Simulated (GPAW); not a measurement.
# MgSe (Fm-3m): the Se K absorption edge, part 2 of 3

Aim: the near-edge shape at the Se K edge of MgSe (Fm-3m), and what the core hole does to it.

GPAW 26.7.0; X-ray absorption from dipole matrix elements to empty bands, plane-wave PAW revPBE.

So far. Step 2 (Ground state of the crystal): The mesh shows a gap of 1.94 eV, so the hole is first treated in a charged cell, without the excited electron. Step 3 (Spectrum without a core hole, Se atom 1): Main maxima below 30 eV (height): 7.2 eV (1.78), 17.2 eV (1.37), 22.8 eV (0.82) and 29.6 eV (0.96). A K edge sees empty p states on the absorber.

The database entry behind the starting cell differs from later determinations by our own check (0.1 to 0.3 % short, probably kX units), so it need not match the best structure at ambient conditions.

### 5. Spectrum with FCH, Se atom 1

The holes are 5.5 Å apart. In GPAW the data set carries the hole's charge, so charge=0 means a charged cell and charge=-1 a neutral one. The excited electron is left out and a uniform background balances the charge. After the field has converged, empty bands are computed with the density fixed and the dipole matrix elements are summed.

xas.py reads:

```python
import numpy as np
from ase import Atoms
from ase.parallel import parprint, paropen
from gpaw import GPAW, PW, FermiDirac, Mixer, MixerDif, setup_paths
from gpaw.test import gen
setup_paths.insert(0, '.')
gen('Se', name='fch1s', xcname='revPBE', corehole=(1, 0, 1), write_xml=True)
from gpaw.mpi import world
world.barrier()

atoms = Atoms('Se4Mg4',
    cell=[[0, -5.451, 0],
     [-5.451, 0, 0],
     [0, 0, -5.451]],
    scaled_positions=[[0.5, 0.5, 0.5],
     [0, 0.5, 0],
     [0.5, 0, 0],
     [0, 0, 0.5],
     [0, 0, 0],
     [0.5, 0, 0.5],
     [0, 0.5, 0.5],
     [0.5, 0.5, 0]],
    pbc=True)
atoms.calc = calc = GPAW(legacy_gpaw=True, mode=PW(430, force_complex_dtype=True), xc='revPBE', setups={0: 'fch1s'},
    kpts={'size': (4, 4, 4), 'gamma': True}, occupations=FermiDirac(0.02),
    charge=0, mixer=Mixer(0.1, 5, 50), maxiter=150,
    convergence={'density': 0.0001, 'eigenstates': 1e-6}, txt='scf.txt')
energy = atoms.get_potential_energy() + calc.get_reference_energy()
ef = calc.get_fermi_level()
out = dict(energy=energy, fermi=ef, forces=atoms.get_forces().tolist())
parprint(f'all-electron energy {energy:.4f} eV, Fermi level {ef:.4f} eV')
ev = np.array([[calc.get_eigenvalues(k, s) for k in range(len(calc.get_ibz_k_points()))] for s in range(calc.get_number_of_spins())])
out['homo'], out['lumo'], out['counts'] = ev[ev < ef].max(), ev[ev > ef].min(), sorted(set((ev < ef).sum((0, 2)).tolist()))
out['filled'] = (ev[:, 0] < ef).sum(1).tolist()

from ase.units import Ha
from gpaw.xas import dipole_matrix_elements
nb = int(calc.get_number_of_electrons() / 2) + 99
top, nb = nb, nb + 8 + nb // 12
nscf = calc.fixed_density(kpts={'size': (4, 4, 4), 'gamma': True}, nbands=nb,
    convergence={'bands': top, 'eigenstates': 5e-3}, maxiter=60, txt='nscf.txt')
cell = atoms.cell.array
ops = [cell.T @ U.T @ np.linalg.inv(cell.T) for U in nscf.wfs.kd.symmetry.op_scc]
filled = [32]  # bands filled in the ground state, by spin
E = np.arange(-6, 34, 0.1)
fwhm = np.interp(E, [4, 25], [2.33, 3.5])
Y, X, zero, highest = 0, 0, 1e9, 1e9
for spin in range(nscf.get_number_of_spins()):
    wfs = nscf.wfs
    mine = wfs.bd.get_slice()  # this rank's bands
    A = dipole_matrix_elements(wfs.setups[0])
    eps = np.zeros((wfs.kd.nibzkpts, nb))
    d = np.zeros((3, A.shape[1], wfs.kd.nibzkpts, nb), complex)
    for kpt in wfs.kpt_u:
        if kpt.s == spin and 0 in kpt.P_ani:
            eps[kpt.k, mine] = kpt.eps_n * Ha
            d[:, :, kpt.k, mine] = (kpt.weight * wfs.nspins / 2) ** 0.5 * np.inner(A, kpt.P_ani[0])
    world.sum(eps)
    world.sum(d)
    T = np.einsum('amkn,bmkn->abkn', d, d.conj()).real
    T = sum(np.einsum('ai,ijkn,bj->abkn', R, T, R) for R in ops) / len(ops)
    empty = np.ones_like(eps, bool) & (np.arange(nb) >= filled[spin])
    zero, highest = min(zero, eps[empty].min()), min(highest, eps[:, top - 1].min())
    lines = [(eps, T, empty)] if spin == 0 else lines + [(eps, T, empty)]
for eps, T, empty in lines:
    f = np.einsum('aakn->akn', T).reshape(3, -1)
    x = eps.ravel() - zero
    w = np.interp(x, E, fwhm) / 2.35482
    g = np.exp(-0.5 * ((E[:, None] - x) / w) ** 2) / (w * (2 * np.pi) ** 0.5)
    Y = Y + (f * empty.ravel()) @ g.T
    X = X + (f * ~empty.ravel()) @ g.T
out.update(E=E.round(2).tolist(), xas=Y.tolist(), xes=X.tolist(), zero=zero, valid=highest - zero, nk=len(eps), nb=nb)
for i in range(0, len(E), 10):
    parprint(f'{E[i]:7.2f}', *(f'{v:10.3e}' for v in Y[:, i]))
import json
with paropen('out.json', 'w') as f:
    json.dump(out, f)
```

Launch:

```
> OMP_NUM_THREADS=1 mpirun -n 4 gpaw python xas.py
```

Numbers of over 12 decimals in the logs are rounded to 6 here.

The program printed:

```text
Input parameters:
  convergence: {density: 0.0001,
                eigenstates: 1e-06}
  kpts: {gamma: True,
         size: (4, 4, 4)}
  maxiter: 150
  mixer: {backend: pulay,
          beta: 0.1,
          method: separate,
          nmaxold: 5,
          weight: 50}
  mode: {ecut: 430.0,
         force_complex_dtype: True,
         name: pw}
  occupations: {fixmagmom: False,
                name: fermi-dirac,
                width: 0.02}
  setups: {0: fch1s}
  xc: revPBE

Initialize ...

[... PAW data sets ...]

Reference energy: -273535.731786  # eV

Spin-paired calculation

[... convergence settings ...]
Symmetries present (total): 48
  [... symmetry matrices ...]

64 k-points: 4 x 4 x 4 Monkhorst-Pack grid + [1/8,1/8,1/8]
10 k-points in the irreducible part of the Brillouin zone
       k-points in crystal coordinates                weights
   0:     0.00000000    0.00000000    0.00000000          1/64
   1:     0.25000000    0.00000000    0.00000000          6/64
   2:     0.25000000    0.25000000    0.00000000         12/64
   3:     0.25000000    0.25000000    0.25000000          8/64
   4:     0.50000000    0.00000000    0.00000000          3/64
   5:     0.50000000    0.25000000    0.00000000         12/64
   6:     0.50000000    0.25000000    0.25000000         12/64
   7:     0.50000000    0.50000000    0.00000000          3/64
   8:     0.50000000    0.50000000    0.25000000          6/64
   9:     0.50000000    0.50000000    0.50000000          1/64

Wave functions: Plane wave expansion
  Cutoff energy: 430.000 eV
  Number of coefficients (min, max): 3234, 3328
  Pulay-stress correction: 0.000000 eV/Ang^3 (de/decut=0.000000)
  Using FFTW library
  Wavefunction extrapolation:
    Improved wavefunction reuse through dual PAW basis

Occupation numbers: Fermi-Dirac:
  width: 0.0200  # eV

Eigensolver
   Davidson(niter=2)

Densities:
  Coarse grid: 27*27*27 grid
  Fine grid: 54*54*54 grid
  Total Charge: 1.000000

Density mixing:
  Method: separate
  Backend: pulay
  Linear mixing parameter: 0.1
  old densities: 5
  Width of damping distribution: 1.1
  Damping of long wavelength oscillations: 50

[... Hamiltonian set-up ...]
Number of atoms: 8
Number of atomic orbitals: 48
Number of bands in calculation: 43
Number of valence electrons: 64
Bands to converge: occupied

... initialized

Initializing position-dependent things.

Density initialized from atomic densities
Creating initial wave functions:
  43 bands from LCAO basis set

         Se     Mg
       Mg     Se

         Mg     Se
       Se     Mg

Atomic positions and initial magnetic moments

Positions:
   0 Se    -2.725500   -2.725500   -2.725500    ( 0.0000,  0.0000,  0.0000)
   1 Se    -2.725500    0.000000    0.000000    ( 0.0000,  0.0000,  0.0000)
   2 Se     0.000000   -2.725500    0.000000    ( 0.0000,  0.0000,  0.0000)
   3 Se     0.000000    0.000000   -2.725500    ( 0.0000,  0.0000,  0.0000)
   4 Mg     0.000000    0.000000    0.000000    ( 0.0000,  0.0000,  0.0000)
   5 Mg     0.000000   -2.725500   -2.725500    ( 0.0000,  0.0000,  0.0000)
   6 Mg    -2.725500    0.000000   -2.725500    ( 0.0000,  0.0000,  0.0000)
   7 Mg    -2.725500   -2.725500    0.000000    ( 0.0000,  0.0000,  0.0000)

Unit cell:
           periodic     x           y           z      points  spacing
  1. axis:    yes    0.000000   -5.451000    0.000000    27     0.2019
  2. axis:    yes   -5.451000    0.000000    0.000000    27     0.2019
  3. axis:    yes    0.000000    0.000000   -5.451000    27     0.2019

  Lengths:   5.451000   5.451000   5.451000
  Angles:   90.000000  90.000000  90.000000

Effective grid spacing dv^(1/3) = 0.2019

iter:   1   -45.889265
iter:   2   -45.545409   -0.62  -1.22
iter:   3   -44.826573   -1.05  -1.28
iter:   4   -44.839630   -1.58  -1.58
iter:   5   -44.877483   -1.69  -1.72
iter:   6   -44.877899   -2.28  -2.40
iter:   7   -44.872634c  -3.67  -2.48
iter:   8   -44.872232c  -4.43  -2.92
iter:   9   -44.872112c  -4.73  -3.07
iter:  10   -44.872089c  -5.37  -3.61
iter:  11   -44.872084c  -6.53c -3.77
iter:  12   -44.872093c  -6.51c -3.82
iter:  13   -44.872088c  -7.34c -3.93
iter:  14   -44.872089c  -6.84c -4.01c

Converged after 14 iterations.

Dipole moment: (-0.000000, -0.000000, -0.000000) |e|*Ang

Energy contributions relative to reference atoms: (reference = -273535.731786)

Kinetic:        +30.463465
Potential:      -41.295460
External:        +0.000000
XC:             -33.695864
Entropy (-ST):   -0.000000
Local:           -0.344230
SIC:             +0.000000
--------------------------
Free energy:    -44.872089
Extrapolated:   -44.872089

Showing only first 2 kpts
 Kpt  Band  Eigenvalues  Occupancy
  0    30      5.00758    2.00000
  0    31      5.00758    2.00000
  0    32      6.99091    0.00000
  0    33      6.99091    0.00000

  1    30      4.71420    2.00000
  1    31      4.71420    2.00000
  1    32      7.64254    0.00000
[...]
Fermi level: 5.84072

Gap: 1.983 eV
Transition (v -> c):
  (s=0, k=0, n=31, [0.00, 0.00, 0.00]) -> (s=0, k=0, n=32, [0.00, 0.00, 0.00])
No difference between direct/indirect transitions

Forces in eV/Ang:
  0 Se   -0.00000    0.00000    0.00000
  1 Se    0.00000    0.00000    0.00000
  2 Se    0.00000    0.00000    0.00000
  3 Se    0.00000    0.00000    0.00000
  4 Mg   -0.00000    0.00000    0.00000
  5 Mg    0.00000   -0.00000   -0.00000
  6 Mg   -0.00000    0.00000   -0.00000
  7 Mg   -0.00000   -0.00000    0.00000
Scalar-relativistic atomic revPBE calculation for Se (Selenium, Z=34)
Core hole in 1s state (1s occupation: 1.0)
600 radial gridpoints.
|------------------------------------------------|
|------------------------------------------------|
[... the atom generator's iteration count ...]

Energy contributions:
-------------------------
Kinetic:    +1995.481574
XC:           -77.482639
Potential:  -3880.559657
-------------------------
Total:      -1962.560722

state      eigenvalue         ekin         rmax
-----------------------------------------------
1s^1.0 :  -474.677942   596.411018        0.029
2s^2.0 :   -62.893961   119.786899        0.161
2p^6.0 :   -56.458666   117.817713        0.128
3s^2.0 :    -8.982518    28.659067        0.489
3p^6.0 :    -6.776275    26.373243        0.482
3d^10.0:    -2.886747    21.574641        0.430
4s^2.0 :    -1.097571     4.389186        1.424
4p^4.0 :    -0.642289     3.127028        1.630
-----------------------------------------------
(units: Bohr and Hartree)

Generating PAW setup
Kinetic energy of the core from tauc = 1996.649914
Cutoffs:
rc(s)=1.600
rc(p)=1.900
rc(d)=1.600
rc(vbar)=1.440
rc(comp)=1.600
rc(nct)=1.900

Kinetic energy of the core states: 1974.195091
Charge: 1.0
Core electrons: 27.0
Valence electrons: 6.0
Pseudo-core charge: 0.682407
Shape function alpha=3.906
Pseudo-electron charge 7.106942
state    eigenvalue         norm
--------------------------------
4s(2) :    -1.097571     1.139353
*s    :    -0.097571
4p(4) :    -0.642289     1.036457
*p    :     0.357711
*d    :     0.000000
--------------------------------

Diagonalizing with gridspacing h=0.050

state   all-electron     PAW
-------------------------------
4s:      -1.097571    -1.098211
4p:      -0.642289    -0.642865
*d:                   -0.134155
*f:                   -0.020051
-------------------------------
all-electron energy -273580.6039 eV, Fermi level 5.8407 eV
[...]
31.00  8.059e-08  8.059e-08  8.059e-08
  32.00  7.846e-08  7.846e-08  7.846e-08
  33.00  8.281e-08  8.281e-08  8.281e-08
```

It took 24 s on 4 MPI ranks of Intel Xeon Platinum 8488C (Sapphire Rapids), shared host; peak memory 0.24 GiB; 93 s of CPU time.

The Se K spectrum, Se atom 1, full core hole (charged cell) (energy from the lowest empty level; intensity scaled to a mean of 1 over the first 20 eV):

| E (eV) | intensity |
| --- | --- |
| -2.0 | 0.00 |
| -1.5 | 0.00 |
| -1.0 | 0.01 |
| -0.5 | 0.03 |
| 0.0 | 0.08 |
| 0.5 | 0.16 |
| 1.0 | 0.27 |
| 1.5 | 0.43 |
| 2.0 | 0.59 |
| 2.5 | 0.75 |
| 3.0 | 0.89 |
| 3.5 | 1.02 |
| 4.0 | 1.15 |
| 4.5 | 1.30 |
| 5.0 | 1.46 |
| 5.5 | 1.61 |
| 6.0 | 1.73 |
| 6.5 | 1.79 |
| 7.0 | 1.77 |
| 7.5 | 1.66 |
| 8.0 | 1.49 |
| 8.5 | 1.31 |
| 9.0 | 1.14 |
| 9.5 | 1.00 |
| 10.0 | 0.89 |
| 10.5 | 0.80 |
| 11.0 | 0.73 |
| 11.5 | 0.68 |
| 12.0 | 0.65 |
| 12.5 | 0.65 |
| 13.0 | 0.68 |
| 13.5 | 0.75 |
| 14.0 | 0.86 |
| 14.5 | 0.98 |
| 15.0 | 1.09 |
| 15.5 | 1.15 |
| 16.0 | 1.16 |
| 16.5 | 1.13 |
| 17.0 | 1.07 |
| 17.5 | 1.01 |
| 18.0 | 0.96 |
| 18.5 | 0.91 |
| 19.0 | 0.86 |
| 19.5 | 0.80 |
| 20.0 | 0.76 |
| 20.5 | 0.73 |
| 21.0 | 0.73 |
| 21.5 | 0.73 |
| 22.0 | 0.74 |
| 22.5 | 0.74 |
| 23.0 | 0.73 |
| 23.5 | 0.72 |
| 24.0 | 0.72 |
| 24.5 | 0.73 |
| 25.0 | 0.75 |
| 25.5 | 0.77 |
| 26.0 | 0.80 |
| 26.5 | 0.82 |
| 27.0 | 0.83 |
| 27.5 | 0.84 |
| 28.0 | 0.86 |
| 28.5 | 0.88 |
| 29.0 | 0.90 |

Main maxima below 28 eV (height): 6.6 eV (1.79) and 15.8 eV (1.17). 

### 6. Reference energy of the cell

The cell and mesh change for the next run, so it gets a reference energy of its own.

scf.py reads:

```python
import numpy as np
from ase import Atoms
from ase.parallel import parprint, paropen
from gpaw import GPAW, PW, FermiDirac, Mixer, MixerDif, setup_paths
from gpaw.test import gen
setup_paths.insert(0, '.')
gen('Se', name='nch1s', xcname='revPBE', corehole=(1, 0, 0), write_xml=True)
from gpaw.mpi import world
world.barrier()

atoms = Atoms('SeMg',
    cell=[[0, 2.7255, 2.7255],
     [2.7255, 0, 2.7255],
     [2.7255, 2.7255, 0]],
    scaled_positions=[[0.5, 0.5, 0.5],
     [0, 0, 0]],
    pbc=True)
atoms.calc = calc = GPAW(legacy_gpaw=True, mode=PW(430, force_complex_dtype=True), xc='revPBE', setups={0: 'nch1s'},
    kpts={'size': (6, 6, 6), 'gamma': True}, occupations=FermiDirac(0.02),
    charge=0, mixer=Mixer(0.1, 5, 50), maxiter=150,
    convergence={'density': 0.0001, 'eigenstates': 1e-6}, txt='scf.txt')
energy = atoms.get_potential_energy() + calc.get_reference_energy()
ef = calc.get_fermi_level()
out = dict(energy=energy, fermi=ef, forces=atoms.get_forces().tolist())
parprint(f'all-electron energy {energy:.4f} eV, Fermi level {ef:.4f} eV')
ev = np.array([[calc.get_eigenvalues(k, s) for k in range(len(calc.get_ibz_k_points()))] for s in range(calc.get_number_of_spins())])
out['homo'], out['lumo'], out['counts'] = ev[ev < ef].max(), ev[ev > ef].min(), sorted(set((ev < ef).sum((0, 2)).tolist()))
out['filled'] = (ev[:, 0] < ef).sum(1).tolist()
import json
with paropen('out.json', 'w') as f:
    json.dump(out, f)
```

Launch:

```
> OMP_NUM_THREADS=1 mpirun -n 4 gpaw python scf.py
```

The program printed:

```text
Input parameters:
  convergence: {density: 0.0001,
                eigenstates: 1e-06}
  kpts: {gamma: True,
         size: (6, 6, 6)}
  maxiter: 150
  mixer: {backend: pulay,
          beta: 0.1,
          method: separate,
          nmaxold: 5,
          weight: 50}
  mode: {ecut: 430.0,
         force_complex_dtype: True,
         name: pw}
  occupations: {fixmagmom: False,
                name: fermi-dirac,
[...]
--------------------------------
4s(2) :    -0.632740     1.089437
*s    :     0.367260
4p(4) :    -0.237876     1.026974
*p    :     0.762124
*d    :     0.000000
--------------------------------

Diagonalizing with gridspacing h=0.050

state   all-electron     PAW
-------------------------------
4s:      -0.632740    -0.633239
4p:      -0.237876    -0.238247
*d:                    0.036915
*f:                    0.071179
-------------------------------
all-electron energy -71567.0170 eV, Fermi level 5.6937 eV
[key lines of the parts left out:]
Converged after 11 iterations.
Dipole moment: (0.000000, 0.000000, 0.000000) |e|*Ang
Free energy:     -7.050792
Fermi level: 5.69372
```

The job ended after 4.4 s (4 MPI ranks; peak memory 0.17 GiB).

### 7. Spectrum with FCH, Se atom 1

A smaller cell brings the holes closer; here they are 3.9 Å apart.

Changed against the first core-hole run: supercell atoms from 8 to 2; the field's mesh follows (4×4×4 to 6×6×6).

Edit xas.py of step 5 so:

```diff
@@ -10,17 +10,11 @@
 
-atoms = Atoms('Se4Mg4',
-    cell=[[0, -5.451, 0],
-     [-5.451, 0, 0],
-     [0, 0, -5.451]],
+atoms = Atoms('SeMg',
+    cell=[[0, 2.7255, 2.7255],
+     [2.7255, 0, 2.7255],
+     [2.7255, 2.7255, 0]],
     scaled_positions=[[0.5, 0.5, 0.5],
-     [0, 0.5, 0],
-     [0.5, 0, 0],
-     [0, 0, 0.5],
-     [0, 0, 0],
-     [0.5, 0, 0.5],
-     [0, 0.5, 0.5],
-     [0.5, 0.5, 0]],
+     [0, 0, 0]],
     pbc=True)
 atoms.calc = calc = GPAW(legacy_gpaw=True, mode=PW(430, force_complex_dtype=True), xc='revPBE', setups={0: 'fch1s'},
-    kpts={'size': (4, 4, 4), 'gamma': True}, occupations=FermiDirac(0.02),
+    kpts={'size': (6, 6, 6), 'gamma': True}, occupations=FermiDirac(0.02),
     charge=0, mixer=Mixer(0.1, 5, 50), maxiter=150,
@@ -37,9 +31,10 @@
 from gpaw.xas import dipole_matrix_elements
-nb = int(calc.get_number_of_electrons() / 2) + 99
-top, nb = nb, nb + 8 + nb // 12
-nscf = calc.fixed_density(kpts={'size': (4, 4, 4), 'gamma': True}, nbands=nb,
-    convergence={'bands': top, 'eigenstates': 5e-3}, maxiter=60, txt='nscf.txt')
+nb = int(calc.get_number_of_electrons() / 2) + 27
+top = nb
+nscf = calc.fixed_density(kpts={'size': (6, 6, 6), 'gamma': True},
+    convergence={'eigenstates': 1.0}, txt='nscf.txt')
+nscf.diagonalize_full_hamiltonian(nbands=nb)
 cell = atoms.cell.array
 ops = [cell.T @ U.T @ np.linalg.inv(cell.T) for U in nscf.wfs.kd.symmetry.op_scc]
-filled = [32]  # bands filled in the ground state, by spin
+filled = [8]  # bands filled in the ground state, by spin
 E = np.arange(-6, 34, 0.1)
```

Launch:

```
> OMP_NUM_THREADS=1 mpirun -n 4 gpaw python xas.py
```

The program printed:

```text
Input parameters:
  convergence: {density: 0.0001,
                eigenstates: 1e-06}
  kpts: {gamma: True,
         size: (6, 6, 6)}
  maxiter: 150
  mixer: {backend: pulay,
          beta: 0.1,
          method: separate,
          nmaxold: 5,
          weight: 50}
  mode: {ecut: 430.0,
         force_complex_dtype: True,
         name: pw}
  occupations: {fixmagmom: False,
                name: fermi-dirac,
[...]
*p    :     0.357711
*d    :     0.000000
--------------------------------

Diagonalizing with gridspacing h=0.050

state   all-electron     PAW
-------------------------------
4s:      -1.097571    -1.098211
4p:      -0.642289    -0.642865
*d:                   -0.134155
*f:                   -0.020051
-------------------------------
all-electron energy -58879.9688 eV, Fermi level 5.0777 eV
[...]
32.00  6.544e-08  6.544e-08  6.544e-08
  33.00  6.430e-08  6.430e-08  6.430e-08
[key lines of the parts left out:]
Converged after 11 iterations.
Dipole moment: (0.000000, 0.000000, 0.000000) |e|*Ang
Free energy:    -24.132865
Fermi level: 5.07768
```

Elapsed: 8.2 s, on 4 MPI ranks; peak memory 0.25 GiB; 32 s of CPU time.

These settings depart from the first run's and aren't meant as converged.

Against the first run the r.m.s. difference is 12 %. The highest intensity below 24 eV goes from 6.6 eV (1.79) to 6.2 eV (1.92).

| E (eV) | first run | this run |
| --- | --- | --- |
| -2.0 | 0.00 | 0.00 |
| -0.5 | 0.03 | 0.03 |
| 1.0 | 0.27 | 0.31 |
| 2.5 | 0.75 | 0.77 |
| 4.0 | 1.15 | 1.12 |
| 5.5 | 1.61 | 1.76 |
| 7.0 | 1.77 | 1.64 |
| 8.5 | 1.31 | 1.00 |
| 10.0 | 0.89 | 0.87 |
| 11.5 | 0.68 | 0.76 |
| 13.0 | 0.68 | 0.71 |
| 14.5 | 0.98 | 0.88 |
| 16.0 | 1.16 | 1.39 |
| 17.5 | 1.01 | 1.18 |
| 19.0 | 0.86 | 0.75 |
| 20.5 | 0.73 | 0.73 |
| 22.0 | 0.74 | 0.80 |
| 23.5 | 0.72 | 0.74 |
| 25.0 | 0.75 | 0.65 |
| 26.5 | 0.82 | 0.73 |
| 28.0 | 0.86 | 0.90 |

### 8. Reference energy of the supercell

The cell, mesh and cutoff change for the next run, so it gets a reference energy of its own.

Edit scf.py of step 6 so:

```diff
@@ -10,11 +10,17 @@
 
-atoms = Atoms('SeMg',
-    cell=[[0, 2.7255, 2.7255],
-     [2.7255, 0, 2.7255],
-     [2.7255, 2.7255, 0]],
+atoms = Atoms('Se4Mg4',
+    cell=[[0, -5.451, 0],
+     [-5.451, 0, 0],
+     [0, 0, -5.451]],
     scaled_positions=[[0.5, 0.5, 0.5],
-     [0, 0, 0]],
+     [0, 0.5, 0],
+     [0.5, 0, 0],
+     [0, 0, 0.5],
+     [0, 0, 0],
+     [0.5, 0, 0.5],
+     [0, 0.5, 0.5],
+     [0.5, 0.5, 0]],
     pbc=True)
-atoms.calc = calc = GPAW(legacy_gpaw=True, mode=PW(430, force_complex_dtype=True), xc='revPBE', setups={0: 'nch1s'},
-    kpts={'size': (6, 6, 6), 'gamma': True}, occupations=FermiDirac(0.02),
+atoms.calc = calc = GPAW(legacy_gpaw=True, mode=PW(200, force_complex_dtype=True), xc='revPBE', setups={0: 'nch1s'},
+    kpts={'size': (4, 4, 4), 'gamma': True}, occupations=FermiDirac(0.02),
     charge=0, mixer=Mixer(0.1, 5, 50), maxiter=150,
```

Launch:

```
> OMP_NUM_THREADS=1 mpirun -n 4 gpaw python scf.py
```

The program printed:

```text
Input parameters:
  convergence: {density: 0.0001,
                eigenstates: 1e-06}
  kpts: {gamma: True,
         size: (4, 4, 4)}
  maxiter: 150
  mixer: {backend: pulay,
          beta: 0.1,
          method: separate,
          nmaxold: 5,
          weight: 50}
  mode: {ecut: 200.0,
         force_complex_dtype: True,
         name: pw}
  occupations: {fixmagmom: False,
                name: fermi-dirac,
[...]
4s(2) :    -0.632740     1.089437
*s    :     0.367260
4p(4) :    -0.237876     1.026974
*p    :     0.762124
*d    :     0.000000
--------------------------------

Diagonalizing with gridspacing h=0.050

state   all-electron     PAW
-------------------------------
4s:      -0.632740    -0.633239
4p:      -0.237876    -0.238247
*d:                    0.036915
*f:                    0.071179
-------------------------------
all-electron energy -286266.1413 eV, Fermi level 5.7068 eV
[key lines of the parts left out:]
Converged after 11 iterations.
Dipole moment: (-0.000000, -0.000000, -0.000000) |e|*Ang
Free energy:    -26.279204
Fermi level: 5.70677
```

Run time: 5.7 s. Hardware: 4 MPI ranks; peak memory 0.17 GiB.

The run finished; it serves as a test, and its numbers are not taken as the result.

(Continued in part 3 of 3.)

[Banner, clock and machine lines of the logs are left out without a mark of their own.]

[Logs are printed without paths, hosts, clocks, repeated set-up lines and the standing remarks that a program may print on its own settings, such as how far it seeks lower states.]

[Hosts, paths, dates, database ids (printed as entryN), source tags and the programs' standing remarks are cut or masked in the printed files.]

[Lists of maxima count a maximum above −3 eV only where it reaches 4 % of the highest in the window and stands out from its surroundings by 2 % of it (1.5 % where it reaches 55 %); shoulders and weaker maxima are passed over, and of the rest the first, up to two pre-edge ones and the few strongest are named.]
